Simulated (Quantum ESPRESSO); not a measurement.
# EuAl2Si2 with and without spin polarisation

Aim: the moments that EuAl2Si2 holds when they start parallel.

Calculated with Quantum ESPRESSO 7.5; PBE with U = 6 eV on Eu f (atomic projectors); plane waves with SSSP 1.3 efficiency PBE potentials, no spin-orbit coupling.

**1. Set-up**

Symmetry: P-3m1, No. 164, trigonal system. Conventional cell: a = 4.181 Å, b = 4.181 Å, c = 7.259 Å, α = 90.00°, β = 90.00°, γ = 120.00°. Eu has 6 Si at 3.07 Å nearest. Nearest to Al lie 4 Si at 2.54 to 2.67 Å. Nearest to Si lie 4 Al at 2.54 to 2.67 Å and 3 Eu at 3.07 Å. Farther neighbours are not listed.

Structure file:

```cif
data_structure
_symmetry_space_group_name_H-M 'P-3m1'
_symmetry_Int_Tables_number 164
_cell_length_a 4.1810
_cell_length_b 4.1810
_cell_length_c 7.2590
_cell_angle_alpha 90.000
_cell_angle_beta 90.000
_cell_angle_gamma 120.000
_cell_volume 109.89
loop_
_atom_site_label
_atom_site_type_symbol
_atom_site_symmetry_multiplicity
_atom_site_Wyckoff_symbol
_atom_site_fract_x
_atom_site_fract_y
_atom_site_fract_z
_atom_site_occupancy
Eu1 Eu 1 a 0.00000 0.00000 0.00000 1
Al1 Al 2 d 0.33333 0.66667 0.62980 1
Si1 Si 2 d 0.33333 0.66667 0.26170 1
```

The cell comes from the Crystallography Open Database.

**2. Start 1: ferro +**

The signs are those of the starting moments on the seeded atoms, the atoms that are given a moment.

pw.in reads:

```
&CONTROL
  calculation = 'scf'
  prefix = 'pwscf'
  outdir = './tmp'
  pseudo_dir = './pseudo'
  disk_io = 'nowf'
/
&SYSTEM
  ibrav = 0
  celldm(1) = 8
  nat = 5
  ntyp = 3
  ecutwfc = 50
  ecutrho = 400
  nbnd = 28
  occupations = 'smearing'
  smearing = 'fd'
  degauss = 0.00367493
  nspin = 2
  starting_magnetization(1) = 0.4118
  starting_magnetization(2) = 0
  starting_magnetization(3) = 0
/
&ELECTRONS
  conv_thr = 1d-08
  electron_maxstep = 150
  mixing_beta = 0.3
/
ATOMIC_SPECIES
Eu    151.9640 Eu.paw.z_17.atompaw.wentzcovitch.v1.2.upf
Al     26.9815 Al.pbe-n-kjpaw_psl.1.0.0.UPF
Si     28.0850 Si.pbe-n-rrkjus_psl.1.0.0.UPF
CELL_PARAMETERS alat
   0.9876181158825    0.0000000000000    0.0000000000000
  -0.4938090579413    0.8553023775866    0.0000000000000
   0.0000000000000    0.0000000000000    1.7146902423323
ATOMIC_POSITIONS crystal
Eu      0.0000000000    0.0000000000    0.0000000000
Al      0.3333333333    0.6666666667    0.6298000000
Al      0.6666666667    0.3333333333    0.3702000000
Si      0.3333333333    0.6666666667    0.2617000000
Si      0.6666666667    0.3333333333    0.7383000000
K_POINTS automatic
8 8 4 0 0 0
HUBBARD {atomic}
U Eu-4f 6.0000
```

Started as:

```
$ OMP_NUM_THREADS=1 mpirun -n 4 pw.x -nk 4 -in pw.in > pw.out
```

Output:

```text
Program PWSCF v.7.5 starts

     file Eu.paw.z_17.atompaw.wentzcovitch.v1.2.upf: wavefunction(s)  6S 0P 5D 0D 4F 0F renormalized
     file Al.pbe-n-kjpaw_psl.1.0.0.UPF: wavefunction(s)  3S 3P renormalized
     Message from routine setup:
     using ibrav=0 with symmetry is DISCOURAGED, use correct ibrav instead

     K-points division:     npool     =       4
     Subspace diagonalization in iterative solution of the eigenvalue problem:

     G-vector sticks info
     --------------------
     sticks:   dense  smooth     PW     G-vecs:    dense   smooth      PW
     Sum        1723     859    253               100269    35431    5529

     Using Slab Decomposition

     bravais-lattice index     =            0
     lattice parameter (alat)  =       8.0000  a.u.
     unit-cell volume          =     741.5909 (a.u.)^3
     number of atoms/cell      =            5
     number of atomic types    =            3
     number of electrons       =        31.00
     number of Kohn-Sham states=           28
     kinetic-energy cutoff     =      50.0000  Ry
     charge density cutoff     =     400.0000  Ry
     scf convergence threshold =      1.0E-08
     mixing beta               =       0.3000
     number of iterations used =            8  plain     mixing
     Exchange-correlation= PBE
                           (   1   4   3   4   0   0   0)
     Hubbard projectors: atomic
     Hubbard parameters of DFT+U (Dudarev formulation) in eV:
     U(Eu-4f) =  6.0000

     Internal variables: lda_plus_u =T, lda_plus_u_kind = 0

     Internal variables: orbital_resolved =F, hub_pot_fix =F, apply_U = F

     celldm(1)=   8.000000  celldm(2)=   0.000000  celldm(3)=   0.000000
     celldm(4)=   0.000000  celldm(5)=   0.000000  celldm(6)=   0.000000

     crystal axes: (cart. coord. in units of alat)
               a(1) = (   0.987618   0.000000   0.000000 )
               a(2) = (  -0.493809   0.855302   0.000000 )
               a(3) = (   0.000000   0.000000   1.714690 )

     reciprocal axes: (cart. coord. in units 2 pi/alat)
               b(1) = (  1.012537  0.584589 -0.000000 )
               b(2) = (  0.000000  1.169177  0.000000 )
               b(3) = (  0.000000 -0.000000  0.583196 )

     PseudoPot. # 1 for Eu read from file:
     Eu.paw.z_17.atompaw.wentzcovitch.v1.2.upf
     Pseudo is Projector augmented-wave + core cor, Zval = 17.0
     Generated using ATOMPAW code
     Shape of augmentation charge: BESSEL
     Using radial grid of 1109 points,  8 beta functions with:
                l(1) =   0
                l(2) =   0
                l(3) =   1
                l(4) =   1
                l(5) =   2
                l(6) =   2
                l(7) =   3
                l(8) =   3
     Q(r) pseudized with 0 coefficients

     PseudoPot. # 2 for Al read from file:
     Al.pbe-n-kjpaw_psl.1.0.0.UPF
     Pseudo is Projector augmented-wave + core cor, Zval =  3.0
     Generated using "atomic" code by A. Dal Corso  v.5.1
     Shape of augmentation charge: PSQ
     Using radial grid of 1135 points,  6 beta functions with:
                l(1) =   0
                l(2) =   0
                l(3) =   1
                l(4) =   1
                l(5) =   2
                l(6) =   2
     Q(r) pseudized with 0 coefficients

     PseudoPot. # 3 for Si read from file:
     Si.pbe-n-rrkjus_psl.1.0.0.UPF
     Pseudo is Ultrasoft + core correction, Zval =  4.0
     Generated using "atomic" code by A. Dal Corso  v.5.1
     Using radial grid of 1141 points,  6 beta functions with:
                l(1) =   0
                l(2) =   0
                l(3) =   1
                l(4) =   1
                l(5) =   2
                l(6) =   2
     Q(r) pseudized with 0 coefficients

     atomic species   valence    mass     pseudopotential
     Eu               17.00   151.96400     Eu( 1.00)
     Al                3.00    26.98150     Al( 1.00)
     Si                4.00    28.08500     Si( 1.00)

     Starting magnetic structure
     atomic species   magnetization
     Eu              0.412
     Al              0.000
     Si              0.000

     12 Sym. Ops., with inversion, found

   Cartesian axes

     site n.     atom                  positions (alat units)
         1        Eu     tau(   1) = (   0.0000000   0.0000000   0.0000000  )
         2        Al     tau(   2) = (  -0.0000000   0.5702016   1.0799119  )
         3        Al     tau(   3) = (   0.4938091   0.2851008   0.6347783  )
         4        Si     tau(   4) = (  -0.0000000   0.5702016   0.4487344  )
         5        Si     tau(   5) = (   0.4938091   0.2851008   1.2659558  )

     number of k points=    35  Fermi-Dirac smearing, width (Ry)=  0.0037
                       cart. coord. in units 2pi/alat
        k(    1) = (   0.0000000   0.0000000   0.0000000), wk =   0.0039062
        k(    2) = (   0.0000000   0.0000000   0.1457989), wk =   0.0078125
        k(    3) = (   0.0000000   0.0000000  -0.2915979), wk =   0.0039062
        k(    4) = (   0.0000000   0.1461471   0.0000000), wk =   0.0234375
        k(    5) = (   0.0000000   0.1461471   0.1457989), wk =   0.0234375
        [... 30 further k-points ...]

     Dense  grid:   100269 G-vectors     FFT dimensions: (  54,  54,  90)

     Smooth grid:    35431 G-vectors     FFT dimensions: (  36,  36,  64)

     Generating pointlists ...
     new r_m :   0.2993 (alat units)  2.3945 (a.u.) for type    1
     new r_m :   0.2474 (alat units)  1.9793 (a.u.) for type    2
     new r_m :   0.2474 (alat units)  1.9793 (a.u.) for type    3

     Initial potential from superposition of free atoms

     starting charge      30.9896, renormalised to      31.0000

     STARTING HUBBARD OCCUPATIONS:

     =================== HUBBARD OCCUPATIONS ===================
     ------------------------ ATOM    1 ------------------------
     Tr[ns(  1)] (up, down, total) =   6.00000  0.00000  6.00000
     Atomic magnetic moment for atom   1 =   6.00000
     [... lines left out ...]
     Number of occupied Hubbard levels =    6.0000

     Atomic wfc used for Hubbard projectors are NOT orthogonalized

     Starting wfcs are   48 randomized atomic wfcs
     Checking if some PAW data can be deallocated...

     Self-consistent Calculation

     iteration #  1     ecut=    50.00 Ry     beta= 0.30
     Davidson diagonalization with overlap
     ethr =  1.00E-02,  avg # of iterations =  3.9

     =================== HUBBARD OCCUPATIONS ===================
     ------------------------ ATOM    1 ------------------------
     Tr[ns(  1)] (up, down, total) =   6.99920  0.02121  7.02041
     Atomic magnetic moment for atom   1 =   6.97799
     [... lines left out ...]
     Number of occupied Hubbard levels =    7.0204

     total energy              =    -744.25412755 Ry
     estimated scf accuracy    <       0.69368940 Ry

     total magnetization       =     7.17 Bohr mag/cell
     absolute magnetization    =     7.61 Bohr mag/cell

     iteration #  2     ecut=    50.00 Ry     beta= 0.30
     Davidson diagonalization with overlap
     ethr =  2.24E-03,  avg # of iterations =  2.5

     total energy              =    -744.40672878 Ry
     estimated scf accuracy    <       0.18312246 Ry

     total magnetization       =     7.05 Bohr mag/cell
     absolute magnetization    =     7.33 Bohr mag/cell

     iteration #  3     ecut=    50.00 Ry     beta= 0.30
     Davidson diagonalization with overlap
     ethr =  5.91E-04,  avg # of iterations =  6.7

     total energy              =    -744.45867325 Ry
     estimated scf accuracy    <       0.05576671 Ry

     total magnetization       =     7.07 Bohr mag/cell
     absolute magnetization    =     7.38 Bohr mag/cell

     [... further iterations left out ...]

     iteration # 11     ecut=    50.00 Ry     beta= 0.30
     Davidson diagonalization with overlap
     ethr =  2.32E-08,  avg # of iterations =  2.1

     total energy              =    -744.47712348 Ry
     estimated scf accuracy    <       0.00000006 Ry

     total magnetization       =     7.01 Bohr mag/cell
     absolute magnetization    =     7.24 Bohr mag/cell

     iteration # 12     ecut=    50.00 Ry     beta= 0.30
     Davidson diagonalization with overlap
     ethr =  1.83E-10,  avg # of iterations =  4.9

     total energy              =    -744.47712359 Ry
     estimated scf accuracy    <       0.00000004 Ry

     total magnetization       =     7.01 Bohr mag/cell
     absolute magnetization    =     7.24 Bohr mag/cell

     iteration # 13     ecut=    50.00 Ry     beta= 0.30
     Davidson diagonalization with overlap
     ethr =  1.40E-10,  avg # of iterations =  2.6

     total energy              =    -744.47712359 Ry
     estimated scf accuracy    <       0.00000016 Ry

     total magnetization       =     7.01 Bohr mag/cell
     absolute magnetization    =     7.24 Bohr mag/cell

     iteration # 14     ecut=    50.00 Ry     beta= 0.30
     Davidson diagonalization with overlap
     ethr =  1.40E-10,  avg # of iterations =  2.6

     Magnetic moment per site  (integrated on atomic sphere of radius R)
     atom   1 (R=0.299)  charge= 14.8778  magn=  6.8535
     atom   2 (R=0.247)  charge=  1.1504  magn= -0.0072
     atom   3 (R=0.247)  charge=  1.1504  magn= -0.0072
     atom   4 (R=0.247)  charge=  2.2002  magn= -0.0308
     atom   5 (R=0.247)  charge=  2.2002  magn= -0.0308

     End of self-consistent calculation

     =================== HUBBARD OCCUPATIONS ===================
     ------------------------ ATOM    1 ------------------------
     Tr[ns(  1)] (up, down, total) =   6.90023  0.01199  6.91222
     Atomic magnetic moment for atom   1 =   6.88824
     [... lines left out ...]
     Number of occupied Hubbard levels =    6.9122

     [... lines left out ...]
     the Fermi energy is     7.9452 ev

!    total energy              =    -744.47712363 Ry
     estimated scf accuracy    <          6.5E-10 Ry
     smearing contrib. (-TS)   =      -0.00059716 Ry
     internal energy E=F+TS    =    -744.47652647 Ry

     The total energy is F=E-TS. E is the sum of the following terms:
     one-electron contribution =    -124.36476001 Ry
     hartree contribution      =      80.88236200 Ry
     xc contribution           =     -38.82475351 Ry
     ewald contribution        =    -136.08115453 Ry
     Hubbard energy            =       0.02429870 Ry
     one-center paw contrib.   =    -526.11251912 Ry

     total magnetization       =     7.01 Bohr mag/cell
     absolute magnetization    =     7.24 Bohr mag/cell

     convergence has been achieved in  14 iterations

=------------------------------------------------------------------------------=
   JOB DONE.
=------------------------------------------------------------------------------=
```

It took 4 min on 4 MPI ranks of Arm Neoverse N1, shared host; peak memory 1.5 GiB; 16 min of CPU time.

Spin moment in the atom's sphere by atom:

```tsv
atom	spin moment in the atom's sphere (μB)
Eu1	6.85
Al2	-0.01
Al3	-0.01
Si4	-0.03
Si5	-0.03
```

This step gave:

| Property | Result |
| --- | --- |
| smearing term TS | 0.008125 eV |
| magnetization | 7.01 μB |
| absolute magnetization | 7.241 μB |
| final state | ferromagnetic |

(Continued in part 2 of 2.)

[Logs and program files are shortened in this print: banners, set-up blocks, solver, clock and traceback lines can be left out without a mark of their own.]

[Logs are printed without paths, hosts, clocks, repeated set-up lines and the standing remarks that a program may print on its own settings, such as how far it seeks lower states.]

[Hosts, paths, dates, database ids (printed as entryN), source tags and the programs' standing remarks are cut or masked in the printed files.]

[Where a cell is said to come from a database of computed structures, the database is the Materials Project.]
